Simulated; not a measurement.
# Preparing TiAl2O5 (Cmcm) as a host crystal, part 3 of 3

Aim: the runs on the perfect crystal TiAl2O5 (Cmcm) that a defect calculation needs first.

Plane-wave PAW DFT, LDA; single point of the host's primitive cell on a dense mesh (the session's first sound run).

So far: The starting structure; Primitive cell on a dense mesh; Self-consistent run; Defect free supercell relaxed from its symmetric sites.

## 5. Defect free supercell relaxed from displaced atoms

This step: plane-wave PAW DFT, LDA; relaxation of the defect-free supercell from random displacements, a test of the host's stability.

pristine.rattled/input.yaml

```yaml
crystal:
  lattice:
    - [-14.2956281446, 0.0, 0.0]
    - [3.5739070362, -9.2700145377, 0.0]
    - [0.0, 0.0, 9.5420263533]
  atoms:
    - { symbol: Ti, position: [0.0784101619, 0.3136406477, 0.25] }
    - { symbol: Ti, position: [0.1715898381, 0.1863593523, 0.75] }
    - { symbol: Al, position: [0.0898874458, 0.3595497834, 0.9435507099] }
    - { symbol: Al, position: [0.1601125542, 0.1404502166, 0.0564492901] }
    - { symbol: Al, position: [0.0898874458, 0.3595497834, 0.5564492901] }
    - { symbol: Al, position: [0.1601125542, 0.1404502166, 0.4435507099] }
    - { symbol: O, position: [0.0468407627, 0.1873630506, 0.0664479442] }
    - { symbol: O, position: [0.2031592373, 0.3126369494, 0.9335520558] }
    - { symbol: O, position: [0.2031592373, 0.3126369494, 0.5664479442] }
    - { symbol: O, position: [0.0468407627, 0.1873630506, 0.4335520558] }
    - { symbol: O, position: [0.1137552046, 0.4550208186, 0.1176761701] }
    - { symbol: O, position: [0.1362447954, 0.0449791814, 0.8823238299] }
    - { symbol: O, position: [0.1835720787, 0.234288315, 0.25] }
    - { symbol: O, position: [0.0664279213, 0.265711685, 0.75] }
    - { symbol: O, position: [0.1137552046, 0.4550208186, 0.3823238299] }
    - { symbol: O, position: [0.1362447954, 0.0449791814, 0.6176761701] }
    - { symbol: Ti, position: [0.0784101619, 0.8136406477, 0.25] }
    - { symbol: Ti, position: [0.1715898381, 0.6863593523, 0.75] }
    - { symbol: Al, position: [0.0898874458, 0.8595497834, 0.9435507099] }
    - { symbol: Al, position: [0.1601125542, 0.6404502166, 0.0564492901] }
    - { symbol: Al, position: [0.0898874458, 0.8595497834, 0.5564492901] }
    - { symbol: Al, position: [0.1601125542, 0.6404502166, 0.4435507099] }
    - { symbol: O, position: [0.0468407627, 0.6873630506, 0.0664479442] }
    - { symbol: O, position: [0.2031592373, 0.8126369494, 0.9335520558] }
    - { symbol: O, position: [0.2031592373, 0.8126369494, 0.5664479442] }
    - { symbol: O, position: [0.0468407627, 0.6873630506, 0.4335520558] }
    - { symbol: O, position: [0.1137552046, 0.9550208186, 0.1176761701] }
    - { symbol: O, position: [0.1362447954, 0.5449791814, 0.8823238299] }
    - { symbol: O, position: [0.1835720787, 0.734288315, 0.25] }
    - { symbol: O, position: [0.0664279213, 0.765711685, 0.75] }
[... 92 atom lines left out ...]
    - { symbol: O, position: [0.8637552046, 0.9550208186, 0.1176761701] }
    - { symbol: O, position: [0.8862447954, 0.5449791814, 0.8823238299] }
    - { symbol: O, position: [0.9335720787, 0.734288315, 0.25] }
    - { symbol: O, position: [0.8164279213, 0.765711685, 0.75] }
    - { symbol: O, position: [0.8637552046, 0.9550208186, 0.3823238299] }
    - { symbol: O, position: [0.8862447954, 0.5449791814, 0.6176761701] }
basis:
  ecutwfc: 420
  xc_grid: 2
hamiltonian:
  xc: lda
kpoints:
  mp_grid: { grid: [1, 1, 1] }
scf:
  occupations: { method: fermi_dirac, width: 0.01 }
  max_iter: 80
output:
  forces: true
relax:
  f_tol: 0.01
  max_steps: 120
  random_displacement: { amplitude: 0.08, seed: 57 }
checkpoint:
  write: "../pristine.rattled.run"
  compress: false
  write_wavefunctions: false
  write_every: 100000
```

On the command line:

```bash
> dft run input.yaml --threads 4 --pin off --max-ram 7536MiB --backend cpu --events-out ev --progress --plain --runs-dir out
```

Numbers of over 12 decimals in the logs are rounded to 6 here.

The program printed:

```text
[...]
Crystal: 128 atoms, lattice volume = 1264.516 Å³
Basis set: ecut = 420 eV, 24705 PW (Γ), exchange–correlation on 192×144×128 points (8 copies of the dense FFT grid, shifted against one another)
Bands: 512, of which v1, the nominal top of the filled ones, is band 384 counted from 1 (383 counted from 0)
Symmetry: 1 space group operations
k-points: 1
[...]
SCF iter   1: F=—  HF=-100231.647546 eV  |F-HF|=—  |Δ(HF+E_count)|=         —  Δρ=1.83e-2  dr2=3.90e0  ethr=1.77e-3  ⟨swp⟩=6.0  Hψ=2166  notcnv=0  defer=27
[...]
SCF iter   9: F=-100230.703636 eV  HF=-100230.703637 eV  |F-HF|=1.14e-6  |Δ(HF+E_count)|=   5.07e-7  Δρ=1.19e-5  dr2=2.17e-6  ethr=3.26e-10  ⟨swp⟩=4.0  Hψ=1312  notcnv=0
SCF 1 converged in 9 iterations: F = -100230.703636 eV  dr2 = 2.17e-6
[...]
relax step   1: F+E_penalty+E_count = -100230.70363597 eV  Δ(F+E_penalty+E_count) = +0.000e0 eV  max|allowed force component| = 3.949e0 eV/Å  Δτ_max = 0.0000 Å  (9 SCF iters, dr2 threshold 2.50e-6 eV, accepted)
[...]
relax step   2: F+E_penalty+E_count = -100235.78256842 eV  Δ(F+E_penalty+E_count) = -5.079e0 eV  max|allowed force component| = 2.110e0 eV/Å  Δτ_max = 0.0811 Å  (7 SCF iters, dr2 threshold 1.00e-4 eV, accepted)
relax step   3: F+E_penalty+E_count = -100238.60479301 eV  Δ(F+E_penalty+E_count) = -2.822e0 eV  max|allowed force component| = 8.127e-2 eV/Å  Δτ_max = 0.0834 Å  (7 SCF iters, dr2 threshold 1.00e-4 eV, accepted)
relax step   4: F+E_penalty+E_count = -100238.61522587 eV  Δ(F+E_penalty+E_count) = -1.043e-2 eV  max|allowed force component| = 6.208e-3 eV/Å  Δτ_max = 0.0133 Å  (7 SCF iters, dr2 threshold 4.13e-7 eV, accepted)
iter 1 solved again at ethr=4.41e-11 eV; its pass at ethr=3.10e-3 eV (dr2=3.39e-7 eV) is discarded
[...]
SCF iter   3: F=-100238.615226 eV  HF=-100238.615226 eV  |F-HF|=5.18e-9  |Δ(HF+E_count)|=   2.98e-9  Δρ=1.51e-6  dr2=4.23e-8  ethr=1.30e-11  ⟨swp⟩=3.0  Hψ=1279  notcnv=0
SCF 5 converged in 3 iterations: F = -100238.615226 eV  dr2 = 4.23e-8
relax step   5: F+E_penalty+E_count = -100238.61522602 eV  Δ(F+E_penalty+E_count) = -1.541e-7 eV  max|allowed force component| = 6.236e-3 eV/Å  Δτ_max = 0.0000 Å  (3 SCF iters, accepted)
SCF converged after 3 iterations
Free energy (F): -100238.615226 eV
[...]
Internal energy: -100238.615226 eV  (E = F + TS)
E sigma→0 (E₀):  -100238.615226 eV
Fermi energy:    8.457698 eV
[...]
--- Forces (eV/Å), atoms counted from 1 ---
  atom   1  Ti     0.00316159     0.00196971     0.00038540
  atom   2  Ti     0.00028362     0.00086580    -0.00104052
  atom   3  Al     0.00213950    -0.00000894    -0.00211981
  atom   4  Al     0.00116715     0.00094992    -0.00036843
  atom   5  Al     0.00171483     0.00224689     0.00018992
  atom   6  Al     0.00359439     0.00163183    -0.00124802
  atom   7  O      0.00115773    -0.00021217    -0.00196367
  atom   8  O     -0.00161055     0.00164878    -0.00110470
  atom   9  O     -0.00070680     0.00038590    -0.00054945
  atom  10  O      0.00085892     0.00120526    -0.00079988
  atom  11  O     -0.00155654     0.00031940    -0.00228266
  atom  12  O     -0.00174480     0.00005157     0.00008648
  atom  13  O     -0.00294573     0.00161213    -0.00225531
  atom  14  O     -0.00323212     0.00060547    -0.00070739
  atom  15  O     -0.00117826    -0.00004241     0.00160692
  atom  16  O      0.00064270    -0.00167780     0.00053470
  atom  17  Ti     0.00050544    -0.00094629    -0.00021684
  atom  18  Ti     0.00573836    -0.00044693    -0.00209192
  atom  19  Al     0.00143301     0.00028578    -0.00053708
  atom  20  Al     0.00299153     0.00365861     0.00048356
  atom  21  Al     0.00102485     0.00063327    -0.00003519
  atom  22  Al     0.00284164    -0.00165987    -0.00055575
  atom  23  O     -0.00122450     0.00141479    -0.00027586
  atom  24  O     -0.00201713    -0.00103070    -0.00071750
  atom  25  O     -0.00165862     0.00014540     0.00177333
  atom  26  O     -0.00120835     0.00000656    -0.00096447
  atom  27  O     -0.00180460    -0.00138003     0.00131650
  atom  28  O     -0.00171924     0.00143742     0.00039028
  atom  29  O     -0.00353747     0.00035666     0.00090020
  atom  30  O     -0.00254362    -0.00008380     0.00094380
  atom  31  O      0.00107247     0.00113447     0.00085601
  atom  32  O     -0.00090469     0.00050029    -0.00029496
  atom  33  Ti     0.00259254    -0.00201550     0.00176560
  atom  34  Ti    -0.00156291     0.00129476    -0.00047288
  atom  35  Al    -0.00012232    -0.00058884    -0.00124428
  atom  36  Al    -0.00003184     0.00275282     0.00029057
  atom  37  Al    -0.00037368    -0.00144527     0.00242504
  atom  38  Al     0.00101032     0.00016002    -0.00081409
  atom  39  O      0.00024770    -0.00044055     0.00067322
  atom  40  O     -0.00068985    -0.00204966    -0.00099771
[...]
atom 117  Al    -0.00075451    -0.00003942    -0.00189044
  atom 118  Al     0.00074941     0.00039409     0.00357189
  atom 119  O     -0.00041682     0.00020652     0.00084152
  atom 120  O     -0.00245172     0.00118377    -0.00013109
  atom 121  O      0.00011362     0.00158279     0.00047725
  atom 122  O     -0.00003706     0.00055068     0.00145175
  atom 123  O      0.00079793     0.00121021    -0.00181168
  atom 124  O     -0.00169247     0.00059766     0.00278635
  atom 125  O      0.00031788    -0.00049446     0.00007066
  atom 126  O      0.00018906    -0.00011337     0.00108884
  atom 127  O     -0.00073156    -0.00003374    -0.00005003
  atom 128  O     -0.00162742     0.00143040    -0.00060991
  max |Σ_I F_I| component: 3.74e-5 eV/Å
--- Relaxed structure (5 steps of the walk, 5 accepted, 0 SCFs on fresh bases) ---
  F+E_penalty+E_count = -100238.61522602 eV   max|allowed force component| = 6.236e-3 eV/Å
  atoms:
    - { symbol: Ti, position: [0.078802, 0.314201, 0.250358] }
    - { symbol: Ti, position: [0.171708, 0.186651, 0.750348] }
    - { symbol: Al, position: [0.090092, 0.359869, 0.943915] }
    - { symbol: Al, position: [0.160395, 0.140978, 0.056824] }
    - { symbol: Al, position: [0.090100, 0.359852, 0.556823] }
    - { symbol: Al, position: [0.160439, 0.140992, 0.443878] }
    - { symbol: O, position: [0.047125, 0.187851, 0.066811] }
    - { symbol: O, position: [0.203375, 0.313017, 0.933937] }
    - { symbol: O, position: [0.203404, 0.312997, 0.566777] }
    - { symbol: O, position: [0.047144, 0.187850, 0.433941] }
    - { symbol: O, position: [0.113894, 0.455459, 0.117991] }
    - { symbol: O, position: [0.136546, 0.045415, 0.882722] }
    - { symbol: O, position: [0.183846, 0.234626, 0.250369] }
    - { symbol: O, position: [0.066659, 0.266260, 0.750333] }
    - { symbol: O, position: [0.113911, 0.455434, 0.382736] }
    - { symbol: O, position: [0.136634, 0.045404, 0.617955] }
    - { symbol: Ti, position: [0.078781, 0.814171, 0.250333] }
    - { symbol: Ti, position: [0.171766, 0.686644, 0.750357] }
    - { symbol: Al, position: [0.090097, 0.859851, 0.943862] }
    - { symbol: Al, position: [0.160426, 0.641031, 0.056819] }
    - { symbol: Al, position: [0.090129, 0.859850, 0.556786] }
    - { symbol: Al, position: [0.160427, 0.640976, 0.443880] }
    - { symbol: O, position: [0.047114, 0.687841, 0.066760] }
    - { symbol: O, position: [0.203395, 0.813018, 0.933915] }
    - { symbol: O, position: [0.203413, 0.812978, 0.566730] }
    - { symbol: O, position: [0.047129, 0.687819, 0.433890] }
    - { symbol: O, position: [0.113868, 0.955411, 0.117938] }
    - { symbol: O, position: [0.136564, 0.545421, 0.882742] }
    - { symbol: O, position: [0.183844, 0.734607, 0.250299] }
    - { symbol: O, position: [0.066702, 0.766240, 0.750299] }
    - { symbol: O, position: [0.113962, 0.955438, 0.382698] }
    - { symbol: O, position: [0.136606, 0.545405, 0.617971] }
    - { symbol: Ti, position: [0.328800, 0.314133, 0.250309] }
    - { symbol: Ti, position: [0.421702, 0.186618, 0.750354] }
    - { symbol: Al, position: [0.340076, 0.359806, 0.943879] }
    - { symbol: Al, position: [0.410415, 0.140964, 0.056821] }
    - { symbol: Al, position: [0.340096, 0.359815, 0.556771] }
    - { symbol: Al, position: [0.410417, 0.140932, 0.443880] }
    - { symbol: O, position: [0.297096, 0.187779, 0.066774] }
    - { symbol: O, position: [0.453364, 0.312939, 0.933950] }
    - { symbol: O, position: [0.453369, 0.312950, 0.566802] }
    - { symbol: O, position: [0.297137, 0.187805, 0.433856] }
    - { symbol: O, position: [0.363903, 0.455399, 0.117956] }
    - { symbol: O, position: [0.386624, 0.045376, 0.882733] }
    - { symbol: O, position: [0.433864, 0.234574, 0.250302] }
    - { symbol: O, position: [0.316652, 0.266195, 0.750391] }
    - { symbol: O, position: [0.363931, 0.455386, 0.382690] }
    - { symbol: O, position: [0.386554, 0.045365, 0.617963] }
    - { symbol: Ti, position: [0.328800, 0.814140, 0.250325] }
    - { symbol: Ti, position: [0.421764, 0.686605, 0.750341] }
    - { symbol: Al, position: [0.340119, 0.859820, 0.943850] }
    - { symbol: Al, position: [0.410414, 0.640950, 0.056780] }
    - { symbol: Al, position: [0.340121, 0.859814, 0.556808] }
    - { symbol: Al, position: [0.410402, 0.640918, 0.443861] }
    - { symbol: O, position: [0.297123, 0.687814, 0.066724] }
    - { symbol: O, position: [0.453417, 0.812956, 0.933879] }
    - { symbol: O, position: [0.453391, 0.812930, 0.566788] }
    - { symbol: O, position: [0.297132, 0.687807, 0.433873] }
    - { symbol: O, position: [0.363909, 0.955398, 0.117974] }
    - { symbol: O, position: [0.386571, 0.545352, 0.882699] }
    - { symbol: O, position: [0.433839, 0.734523, 0.250274] }
    - { symbol: O, position: [0.316688, 0.766211, 0.750374] }
    - { symbol: O, position: [0.363989, 0.955387, 0.382718] }
    - { symbol: O, position: [0.386565, 0.545359, 0.617951] }
    - { symbol: Ti, position: [0.578802, 0.314129, 0.250336] }
    - { symbol: Ti, position: [0.671707, 0.186618, 0.750303] }
    - { symbol: Al, position: [0.590072, 0.359786, 0.943847] }
    - { symbol: Al, position: [0.660399, 0.140922, 0.056789] }
    - { symbol: Al, position: [0.590073, 0.359800, 0.556791] }
    - { symbol: Al, position: [0.660397, 0.140904, 0.443828] }
[...]
- { symbol: Ti, position: [0.578772, 0.814093, 0.250280] }
    - { symbol: Ti, position: [0.671765, 0.686594, 0.750307] }
    - { symbol: Al, position: [0.590125, 0.859797, 0.943815] }
    - { symbol: Al, position: [0.660425, 0.640913, 0.056760] }
    - { symbol: Al, position: [0.590089, 0.859798, 0.556760] }
    - { symbol: Al, position: [0.660418, 0.640944, 0.443840] }
[...]
- { symbol: Ti, position: [0.828782, 0.314105, 0.250333] }
    - { symbol: Ti, position: [0.921716, 0.186643, 0.750321] }
    - { symbol: Al, position: [0.840071, 0.359811, 0.943860] }
    - { symbol: Al, position: [0.910423, 0.140964, 0.056797] }
    - { symbol: Al, position: [0.840067, 0.359819, 0.556789] }
    - { symbol: Al, position: [0.910429, 0.140977, 0.443850] }
[...]
- { symbol: O, position: [0.863884, 0.455384, 0.382685] }
    - { symbol: O, position: [0.886607, 0.045394, 0.617929] }
    - { symbol: Ti, position: [0.828783, 0.814155, 0.250311] }
    - { symbol: Ti, position: [0.921780, 0.686635, 0.750286] }
    - { symbol: Al, position: [0.840119, 0.859820, 0.943822] }
    - { symbol: Al, position: [0.910406, 0.640917, 0.056779] }
    - { symbol: Al, position: [0.840111, 0.859827, 0.556795] }
    - { symbol: Al, position: [0.910416, 0.640964, 0.443792] }
    - { symbol: O, position: [0.797130, 0.687799, 0.066726] }
    - { symbol: O, position: [0.953392, 0.812979, 0.933849] }
    - { symbol: O, position: [0.953422, 0.813016, 0.566730] }
    - { symbol: O, position: [0.797126, 0.687806, 0.433874] }
    - { symbol: O, position: [0.863954, 0.955404, 0.117937] }
    - { symbol: O, position: [0.886580, 0.545374, 0.882672] }
    - { symbol: O, position: [0.933837, 0.734547, 0.250334] }
    - { symbol: O, position: [0.816694, 0.766194, 0.750263] }
    - { symbol: O, position: [0.863919, 0.955400, 0.382699] }
    - { symbol: O, position: [0.886576, 0.545401, 0.617903] }
```

Wall time 39 s (4 threads of Intel Xeon Platinum 8488C (Sapphire Rapids), shared host); peak memory 2 GiB; 2.4 min of CPU time.

The steps of the relaxation:

```
step  energy less that of the first step (eV)  largest force component (eV/Å)
   1                                   0.0000                          3.9490
   2                                  -5.0789                          2.1105
   3                                  -7.9012                          0.0813
   4                                  -7.9116                          0.0062
   5                                  -7.9116                          0.0062
```

The relaxation ends 62 meV an atom lower than the displaced start, with a largest force component of 0.0062 eV/Å.

## 6. Outcome

- supercell relaxed in its symmetry less the displaced and relaxed one: 0.000 eV
- energy an atom at the zone centre alone less that on the dense mesh: 0.001 eV

In words: Step 5: The energy fell by 7.912 eV from the randomly displaced start; the atoms end within 0.005 Å of the sites as typed, once the mean shift is taken out. The displaced cell ends within 0.01 eV of the symmetric one relaxed in its symmetry, so no lower structure shows in this supercell. All at zero temperature.

[Logs are printed without paths, hosts, clocks, repeated set-up lines and the standing remarks that a program may print on its own settings, such as how far it seeks lower states.]

[Hosts, paths, dates, database ids (printed as entryN), source tags and the programs' standing remarks are cut or masked in the printed files.]

[Runs of the host that timed out are not shown.]

[For some hosts the program warned that the k-mesh of the response run may be too coarse for force constants and the static dielectric constant; such warnings are not always shown.]
